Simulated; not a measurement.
**NbSeN (model structure): what the settings do to the optical spectrum**

Settings are changed, step by step, from a base run on NbSeN (model structure). The cell was made here by substitution or stacking, whether or not such a phase is known.

Program: an electronic-structure code. Level of theory: DFT, PBE, plane-wave PAW, default files, scalar-relativistic, independent-particle optical response without local fields. Results are calculated unless marked as measured.

### 1. The starting structure

The cell holds 6 atoms: 2 Nb, 2 Se and 2 N. Cell: a = 3.429 Å, b = 3.429 Å, c = 34.808 Å, α = 90.0°, β = 90.0°, γ = 90.0°. All Te replaced by Se in a single layer of NbTeN. Vacuum lies along c. The height across the vacuum is the one that the program set for its solve, not the one typed.

### 2. Relaxation

Spectra hang on bond lengths, so the cell is first brought to its minimum.

This step: DFT, PBE, plane-wave PAW, default files, scalar-relativistic, relaxation.

Contents of input.yaml:

```yaml
crystal:
  lattice:
    - [3.42860216, 0.0, 0.0]
    - [0.0, 3.42860216, 0.0]
    - [0.0, 0.0, 21.753876]
  atoms:
    - { symbol: Nb, position: [0.5, 0.5, 0.45198945] }
    - { symbol: Nb, position: [0.0, 0.0, 0.54801055] }
    - { symbol: Se, position: [0.0, 0.0, 0.37349437] }
    - { symbol: Se, position: [0.5, 0.5, 0.62650563] }
    - { symbol: "N", position: [0.5, 0.0, 0.5] }
    - { symbol: "N", position: [0.0, 0.5, 0.5] }
  periodic: [true, true, false]
kpoints:
  mp_grid: { grid: [8, 8, 1] }
scf:
  occupations: { method: fermi_dirac, width: 0.05 }
hamiltonian:
  xc: pbe
  pseudopotentials: { kind: paw }
output:
  forces: true
  stress: true
relax:
  f_tol: 0.02
  max_steps: 50
  cell: {}
```

On the command line:

```bash
$ dft run input.yaml --threads 4 --pin off --max-ram 8192MiB --backend cpu --events-out ev --progress --plain --runs-dir out
```

Numbers of over 12 decimals in the logs are rounded to 6 here.

Output:

```text
[...]
cell:  # Å, volume = 414.3609 Å³
    - [3.450247, 0, 0.0]
    - [0, 3.450247, 0.0]
    - [0.0, 0.0, 34.807951]
  atoms:
    - { symbol: Nb, position: [0.5, 0.5, 0.279266] }
    - { symbol: Nb, position: [0, 0, 0.345703] }
    - { symbol: Se, position: [0, 0, 0.235292] }
    - { symbol: Se, position: [0.5, 0.5, 0.389676] }
    - { symbol: N, position: [0.5, 0, 0.312484] }
    - { symbol: N, position: [0, 0.5, 0.312484] }
[key lines of the parts left out:]
SCF converged after 8 iterations
Free energy (F): -20814.946054 eV
Fermi energy:    -5.272666 eV
P = ½ c Tr σ = 0.0259 N/m
```

Run time: 26 s. Hardware: 4 threads of Arm Neoverse V2, shared host; peak memory 0.88 GiB.

With the open boundary the program solves in a cell lengthened to 34.8 Å along the normal; volumes below are of that cell.

Relaxation path:

```csv
step,energy less that of the first step (eV),largest force component (eV/Å),volume (Å³)
1,0.0000,3.3979,409.18
2,-0.3415,1.0253,416.26
3,-0.4530,0.4051,407.55
4,-0.4755,0.0728,413.31
5,-0.4757,0.0298,414.32
6,-0.4757,0.0007,414.36
7*,-0.4774,0.0009,414.36
```

Relaxation steps marked * repeat the geometry before them on a plane-wave basis chosen anew for their cell, so energy and pressure can jump there.

The run keeps the 16 symmetry operations that it works with, so distortions that break them were not tested.

```
cell as run  before  after  change
      a (Å)   3.429  3.450  +0.6 %
      b (Å)   3.429  3.450  +0.6 %
```

The atoms that moved most (Å, along periodic axes as changes of fractional coordinates times the final cell, across vacuum about the mean position):

```
atom     dx     dy      dz  length
 Nb1  0.000  0.000  -0.112   0.112
 Nb2  0.000  0.000   0.112   0.112
 Se4  0.000  0.000  -0.065   0.065
 Se3  0.000  0.000   0.065   0.065
```

Final coordinates:

```
Nb Se N
1.0
     3.45025    0.00000    0.00000
     0.00000    3.45025    0.00000
     0.00000    0.00000   34.80795
Nb Se N
2 2 2
Direct
  0.50000 0.50000 0.27927
  0.00000 0.00000 0.34570
  0.00000 0.00000 0.23529
  0.50000 0.50000 0.38968
  0.50000 0.00000 0.31248
  0.00000 0.50000 0.31248
```

The relaxation ends with a largest force component of 8.9e-4 eV/Å.

### 3. Spectrum

The spectrum is a sum over vertical transitions between filled and empty bands at the fixed density, so many empty bands are needed.

This step: DFT, PBE, plane-wave PAW, default files, scalar-relativistic, independent-particle optical response without local fields.

Contents of input.yaml:

```yaml
crystal:
  lattice:
    - [3.4502469303, 0.0, 0.0]
    - [0.0, 3.4502469303, 0.0]
    - [0.0, 0.0, 20.37]
  atoms:
    - { symbol: Nb, position: [0.5, 0.5, 0.4432366047] }
    - { symbol: Nb, position: [0.0, 0.0, 0.5567633953] }
    - { symbol: Se, position: [0.0, 0.0, 0.3680953094] }
    - { symbol: Se, position: [0.5, 0.5, 0.6319046906] }
    - { symbol: "N", position: [0.5, 0.0, 0.5] }
    - { symbol: "N", position: [0.0, 0.5, 0.5] }
kpoints:
  mp_grid: { grid: [10, 10, 1] }
scf:
  occupations: { method: fermi_dirac, width: 0.1 }
hamiltonian:
  xc: pbe
  pseudopotentials: { kind: paw }
output:
  optics:
    e_range: [0, 10]
    de: 0.05
    sigma: 0.15
    drude_damping: 0.1
    nscf_kmesh: { grid: [14, 14, 1] }
    bands: { spectra_wanted_up_to: 10 }
```

Output:

```text
[...]
Crystal: 6 atoms, lattice volume = 242.489 Å³
Basis set: ecut = 420 eV, 4705 PW (Γ)
Bands: 41, of which v1, the nominal top of the filled ones, is band 34 counted from 1 (33 counted from 0)
[...]
k-points: 21 of 100
[...]
SCF 1 converged in 11 iterations: F = -20814.961223 eV  dr2 = 8.39e-12
[...]
SCF converged after 11 iterations
Free energy (F): -20814.961223 eV
[...]
Fermi energy:    1.829061 eV
[...]
(head of the table of spectra)
# eps_inf(xx yy zz) = 11.818927 11.818927 5.457674
# eps_inf_bands = all
# eps_inf_summed_bands(xx yy zz) = 11.764406 11.764406 5.408073
# eps_inf_completed(xx yy zz) = 11.818927 11.818927 5.457674
# k_sum = mesh_cells
# eps2_relative_error = 0.0004
# eps_inf_relative_error = 0.0040
# smearing_carriers = left_out (output.optics.smearing_carriers)
# f_sum_n_eff(xx yy zz) = 36.266091 36.266091 36.522955 of n_electrons = 68.000000
# f_sum_n_eff_momentum_only(xx yy zz) = 35.147418 35.147418 35.401515
# n_bands = 80
# n_bands_set_by = photon_energy
# valid_up_to_ev = 17.991333
# evaluated_top_ev = 76.850000
# all_electron_strengths = true
# band_completion = completed
# lanczos_steps = 7
# wanted_up_to_ev = 10.000000
# change_inside_cells = 0.0009 (estimated)
```

The job ended after 50 s (4 threads; peak memory 1.5 GiB).

Read-outs, printed or worked out from the files:

| Property | Result |
| --- | --- |
| static polarisability along x | 17.54 Å |
| onset (0.5 % absorbance, or the direct gap if higher) | 0.2766 eV |
| strongest absorbance peak | 3.110 eV |
| peak absorbance | 21.88 % |
| least direct gap on the mesh | 0.1679 eV |
| bands summed | 80 |
| spectra valid up to | 17.99 eV |
| program's estimate of the k-sum error in Im epsilon | 0.04 % |
| electrons in the f-sum | 36.27 |

Absorbance of the free sheet, E ∥ x or y against photon energy; read off at these points:

| photon energy (eV) | absorbance of the free sheet, E ∥ x or y (%) |
| --- | --- |
| 0.000 | 0 |
| 0.250 | 0.324 |
| 0.500 | 2.58 |
| 0.750 | 2.62 |
| 1.000 | 2.99 |
| 1.250 | 3.92 |
| 1.500 | 3.14 |
| 1.750 | 3.98 |
| 2.000 | 14.7 |
| 2.250 | 18.6 |
| 2.500 | 18.2 |
| 2.750 | 20.0 |
| 3.000 | 21.2 |
| 3.100 | 21.9 |
| 3.250 | 20.9 |
| 3.500 | 18.9 |
| 3.750 | 19.4 |
| 3.950 | 20.6 |
| 4.000 | 20.3 |
| 4.250 | 17.9 |
| 4.500 | 15.0 |
| 4.750 | 18.4 |
| 4.950 | 20.3 |
| 5.000 | 20.3 |
| 5.250 | 17.6 |
| 5.500 | 15.5 |
| 5.750 | 15.8 |
| 6.000 | 17.1 |
| 6.250 | 18.4 |
| 6.500 | 16.2 |
| 6.750 | 14.7 |
| 7.000 | 12.3 |
| 7.250 | 12.6 |
| 7.500 | 13.2 |
| 7.750 | 16.0 |
| 8.000 | 17.2 |
| 8.250 | 19.4 |
| 8.500 | 16.8 |
| 8.750 | 16.2 |
| 9.000 | 16.8 |
| 9.250 | 16.6 |
| 9.500 | 14.4 |
| 9.750 | 14.1 |
| 10.000 | 13.6 |

### 4. Coarser mesh, 8×8×1

A change of the response mesh tests the sum over the zone.

Changes to input.yaml since step 3:

```diff
@@ -25,3 +25,3 @@
     drude_damping: 0.1
-    nscf_kmesh: { grid: [14, 14, 1] }
+    nscf_kmesh: { grid: [8, 8, 1] }
     bands: { spectra_wanted_up_to: 10 }
```

Output:

```text
[...]
Crystal: 6 atoms, lattice volume = 242.489 Å³
Basis set: ecut = 420 eV, 4705 PW (Γ)
Bands: 41, of which v1, the nominal top of the filled ones, is band 34 counted from 1 (33 counted from 0)
[...]
k-points: 21 of 100
[...]
SCF 1 converged in 11 iterations: F = -20814.961223 eV  dr2 = 8.39e-12
[...]
SCF converged after 11 iterations
Free energy (F): -20814.961223 eV
[...]
Fermi energy:    1.829061 eV
[...]
(head of the table of spectra)
# eps_inf(xx yy zz) = 11.810163 11.810163 5.458099
# eps_inf_bands = all
# eps_inf_summed_bands(xx yy zz) = 11.756045 11.756045 5.408256
# eps_inf_completed(xx yy zz) = 11.810163 11.810163 5.458099
# k_sum = mesh_cells
# eps2_relative_error = 0.0011
# eps_inf_relative_error = 0.0041
# smearing_carriers = left_out (output.optics.smearing_carriers)
# f_sum_n_eff(xx yy zz) = 36.265226 36.265226 36.524783 of n_electrons = 68.000000
# f_sum_n_eff_momentum_only(xx yy zz) = 35.159140 35.159140 35.410816
# n_bands = 80
# n_bands_set_by = photon_energy
# valid_up_to_ev = 18.006687
# evaluated_top_ev = 76.900000
# all_electron_strengths = true
# band_completion = completed
# lanczos_steps = 7
# wanted_up_to_ev = 10.000000
# change_inside_cells = 0.0016 (estimated)
```

It took 28 s on 4 threads; peak memory 1.1 GiB.

Numbers from this step:

| Item | Value |
| --- | --- |
| static polarisability along x | 17.52 Å |
| onset (0.5 % absorbance, or the direct gap if higher) | 0.2770 eV |
| strongest absorbance peak | 3.111 eV |
| peak absorbance | 21.90 % |
| spectra valid up to | 18.01 eV |
| program's estimate of the k-sum error in Im epsilon | 0.11 % |

The runs together. The absorbance of the free sheet by photon energy; read off at these points:

| photon energy (eV) | base run (%) | coarser mesh, 8×8×1 (%) |
| --- | --- | --- |
| 0.000 | 0 | 0 |
| 0.250 | 0.324 | 0.322 |
| 0.500 | 2.58 | 2.58 |
| 0.750 | 2.62 | 2.62 |
| 1.000 | 2.99 | 2.99 |
| 1.250 | 3.92 | 3.92 |
| 1.500 | 3.14 | 3.15 |
| 1.750 | 3.98 | 3.99 |
| 2.000 | 14.7 | 14.6 |
| 2.250 | 18.6 | 18.6 |
| 2.500 | 18.2 | 18.2 |
| 2.750 | 20.0 | 20.0 |
| 3.000 | 21.2 | 21.2 |
| 3.100 | 21.9 | 21.9 |
| 3.250 | 20.9 | 20.9 |
| 3.500 | 18.9 | 18.9 |
| 3.750 | 19.4 | 19.4 |
| 3.950 | 20.6 | 20.6 |
| 4.000 | 20.3 | 20.3 |
| 4.250 | 17.9 | 17.9 |
| 4.500 | 15.0 | 15.0 |
| 4.750 | 18.4 | 18.4 |
| 4.950 | 20.3 | 20.3 |
| 5.000 | 20.3 | 20.3 |
| 5.250 | 17.6 | 17.6 |
| 5.500 | 15.5 | 15.5 |
| 5.750 | 15.8 | 15.8 |
| 6.000 | 17.1 | 17.1 |
| 6.250 | 18.4 | 18.4 |
| 6.500 | 16.2 | 16.2 |
| 6.750 | 14.7 | 14.7 |
| 7.000 | 12.3 | 12.3 |
| 7.250 | 12.6 | 12.6 |
| 7.500 | 13.2 | 13.2 |
| 7.750 | 16.0 | 16.0 |
| 8.000 | 17.2 | 17.2 |
| 8.250 | 19.4 | 19.4 |
| 8.500 | 16.8 | 16.8 |
| 8.750 | 16.2 | 16.2 |
| 9.000 | 16.8 | 16.8 |
| 9.250 | 16.6 | 16.6 |
| 9.500 | 14.4 | 14.4 |
| 9.750 | 14.1 | 14.1 |
| 10.000 | 13.6 | 13.6 |

The static polarisability stays at 17.5 Å, the least direct gap stays at 0.168 eV, the onset stays at 0.277 eV and the strongest peak stays at 3.11 eV, in 57 % of the base run's time.

### 5. Sum at the mesh points, 14×14×1

Without k·p interpolation the sum runs over the mesh points alone, as most programs do it; it is cheaper and noisier.

Changes to input.yaml since step 4:

```diff
@@ -25,3 +25,4 @@
     drude_damping: 0.1
-    nscf_kmesh: { grid: [8, 8, 1] }
+    nscf_kmesh: { grid: [14, 14, 1] }
+    kdotp_interpolation: "off"
     bands: { spectra_wanted_up_to: 10 }
```

Output:

```text
[...]
Crystal: 6 atoms, lattice volume = 242.489 Å³
Basis set: ecut = 420 eV, 4705 PW (Γ)
Bands: 41, of which v1, the nominal top of the filled ones, is band 34 counted from 1 (33 counted from 0)
[...]
k-points: 21 of 100
[...]
SCF 1 converged in 11 iterations: F = -20814.961223 eV  dr2 = 8.39e-12
[...]
SCF converged after 11 iterations
Free energy (F): -20814.961223 eV
[...]
Fermi energy:    1.829061 eV
[...]
(head of the table of spectra)
# intraband_term = drude
# n_periodic_directions = 2
# eps1_interband_at_0(xx yy zz xy xz yz) = 12.877858 12.877858 6.009480 0.000000 0.000000 0.000000
# eps1_interband_at_0_completed(xx yy zz) = 12.932709 12.932709 6.059425
# k_sum = mesh_points (output.optics.kdotp_interpolation: off)
# f_sum_interband_n_eff(xx yy zz) = 36.090006 36.090006 36.496124
# f_sum_interband_n_eff_momentum_only(xx yy zz) = 34.993765 34.993765 35.378648
# fermi_ev = 1.820290
# fermi_mp_grid = 14 14 1
# fermi_mp_shift = 0 0 0
# occupation_method = fermi_dirac
# smearing_width_ev = 1e-1
# intraband_participation_number = 54.951559 of 196 mesh points
# intraband_mesh_spread = 0.443480
# drude_damping_ev = 1e-1
# drude_plasma_energy_squared_ev2(xx yy zz xy xz yz) = 0.538848 0.538848 0.000000 0.000000 0.000000 0.000000
# drude_plasma_energy_ev(xx yy zz) = 0.734062 0.734062 0.000000
# intraband_mesh_error_estimate(xx yy zz lowest highest) = -0.400408 -0.400408 none -0.400408 -0.400408
# f_sum_intraband_n_eff(xx yy zz) = 0.094764 0.094764 0.000000
# f_sum_n_eff(xx yy zz) = 36.184770 36.184770 36.496124 of n_electrons = 68.000000
```

The job ended after 36 s (4 threads; peak memory 1.3 GiB; 2.4 min of CPU time).

Read-outs, printed or worked out from the files:

```
spectra valid up to    : 16.42 eV
electrons in the f-sum : 36.18
```

The gap is so small that the smearing puts carriers across it; at a true gap they would be absent, and excitons are missing too. The sum runs over mesh points 0.13 Å⁻¹ apart with no interpolation, so peaks are partly noise of the mesh, and the Drude plasma energy, a sum over the Fermi surface, isn't converged. The Fermi-Dirac width of 0.1 eV acts as an electron temperature of 1200 K in the carriers' term.

The runs together. Absorbance of the free sheet against photon energy; read off at these points:

```csv
photon energy (eV),base run (%),"sum at the mesh points, 14×14×1 (%)"
0.000,0,-
0.250,0.324,-
0.500,2.58,3.36
0.750,2.62,2.09
1.000,2.99,3.57
1.250,3.92,3.45
1.500,3.14,2.97
1.750,3.98,4.26
2.000,14.7,13.7
2.250,18.6,20.4
2.300,18.4,20.7
2.500,18.2,16.3
2.750,20.0,20.5
3.000,21.2,20.2
3.100,21.9,22.4
3.200,21.5,23.0
3.250,20.9,22.4
3.500,18.9,18.5
3.750,19.4,18.6
3.950,20.6,20.1
4.000,20.3,19.8
4.250,17.9,18.3
4.500,15.0,14.9
4.750,18.4,18.8
4.950,20.3,19.2
5.000,20.3,18.9
5.250,17.6,17.9
5.500,15.5,16.6
5.750,15.8,13.9
6.000,17.1,18.0
6.250,18.4,17.8
6.500,16.2,15.6
6.750,14.7,15.5
7.000,12.3,11.7
7.250,12.6,12.7
7.500,13.2,13.6
7.750,16.0,15.5
8.000,17.2,17.7
8.250,19.4,18.7
8.500,16.8,17.4
8.750,16.2,16.2
9.000,16.8,16.9
9.250,16.6,15.1
9.500,14.4,15.4
9.750,14.1,13.7
10.000,13.6,13.4
```

### 6. A changed input

In this try the input is made faulty on purpose, to show what that does.

Changes to input.yaml since step 5:

```diff
@@ -16,2 +16,3 @@
   occupations: { method: fermi_dirac, width: 0.1 }
+  max_iter: 60
 hamiltonian:
@@ -23,6 +24,5 @@
     de: 0.05
-    sigma: 0.15
+    sigma: "0.1 nm"
     drude_damping: 0.1
     nscf_kmesh: { grid: [14, 14, 1] }
-    kdotp_interpolation: "off"
     bands: { spectra_wanted_up_to: 10 }
```

Output:

```text
Error: YAML parse error: error: line 25 column 12: expected [energy], got [length] (`nm`)
  --> <input>:25:12
   |
23 |     e_range: [0, 10]
24 |     de: 0.05
25 |     sigma: "0.1 nm"
   |            ^ expected [energy], got [length] (`nm`)
26 |     drude_damping: 0.1
27 |     nscf_kmesh: { grid: [14, 14, 1] }
   |
```

The job ended after 0.02 s (4 threads; peak memory 0.023 GiB).

The run ended with an error.

The program's message: “Error: YAML parse error: error: line 25 column 12: expected [energy], got [length] (`nm`)”

The change that led to it: output.optics.sigma = "0.1 nm".

The cure is to go back to the base run's input.

### 7. Line width, 0.03 eV

The broadening is typed; it stands in for lifetimes and for the finite mesh, and it sets peak heights.

Changes to input.yaml since step 6:

```diff
@@ -16,3 +16,2 @@
   occupations: { method: fermi_dirac, width: 0.1 }
-  max_iter: 60
 hamiltonian:
@@ -24,3 +23,3 @@
     de: 0.05
-    sigma: "0.1 nm"
+    sigma: 0.03
     drude_damping: 0.1
```

Output:

```text
[...]
Crystal: 6 atoms, lattice volume = 242.489 Å³
Basis set: ecut = 420 eV, 4705 PW (Γ)
Bands: 41, of which v1, the nominal top of the filled ones, is band 34 counted from 1 (33 counted from 0)
[...]
k-points: 21 of 100
[...]
SCF 1 converged in 11 iterations: F = -20814.961223 eV  dr2 = 8.39e-12
[...]
SCF converged after 11 iterations
Free energy (F): -20814.961223 eV
[...]
Fermi energy:    1.829061 eV
[...]
(head of the table of spectra)
# eps_inf(xx yy zz) = 11.598085 11.598085 5.451809
# eps_inf_bands = all
# eps_inf_summed_bands(xx yy zz) = 11.533531 11.533531 5.394925
# eps_inf_completed(xx yy zz) = 11.598085 11.598085 5.451809
# k_sum = mesh_cells
# eps2_relative_error = 0.0010
# eps_inf_relative_error = 0.0040
# smearing_carriers = left_out (output.optics.smearing_carriers)
# f_sum_n_eff(xx yy zz) = 35.479834 35.479834 35.910073 of n_electrons = 68.000000
# f_sum_n_eff_momentum_only(xx yy zz) = 34.432265 34.432265 34.910246
# n_bands = 78
# n_bands_set_by = photon_energy
# valid_up_to_ev = 17.995544
# evaluated_top_ev = 75.550000
# all_electron_strengths = true
# band_completion = completed
# lanczos_steps = 8
# wanted_up_to_ev = 10.000000
# change_inside_cells = 0.0013 (estimated)
```

Wall time 51 s (4 threads); peak memory 1.5 GiB.

Numbers from this step:

```
static polarisability along x                         : 17.18 Å
onset (0.5 % absorbance, or the direct gap if higher) : 0.3284 eV
strongest absorbance peak                             : 3.019 eV
peak absorbance                                       : 24.63 %
bands summed                                          : 78
spectra valid up to                                   : 18.00 eV
program's estimate of the k-sum error in Im epsilon   : 0.1 %
electrons in the f-sum                                : 35.48
```

(Continued in part 2 of 2.)

[Logs are printed without paths, hosts, clocks, repeated set-up lines and the standing remarks that a program may print on its own settings, such as how far it seeks lower states.]

[Hosts, paths, dates, database ids (printed as entryN), source tags and the programs' standing remarks are cut or masked in the printed files.]
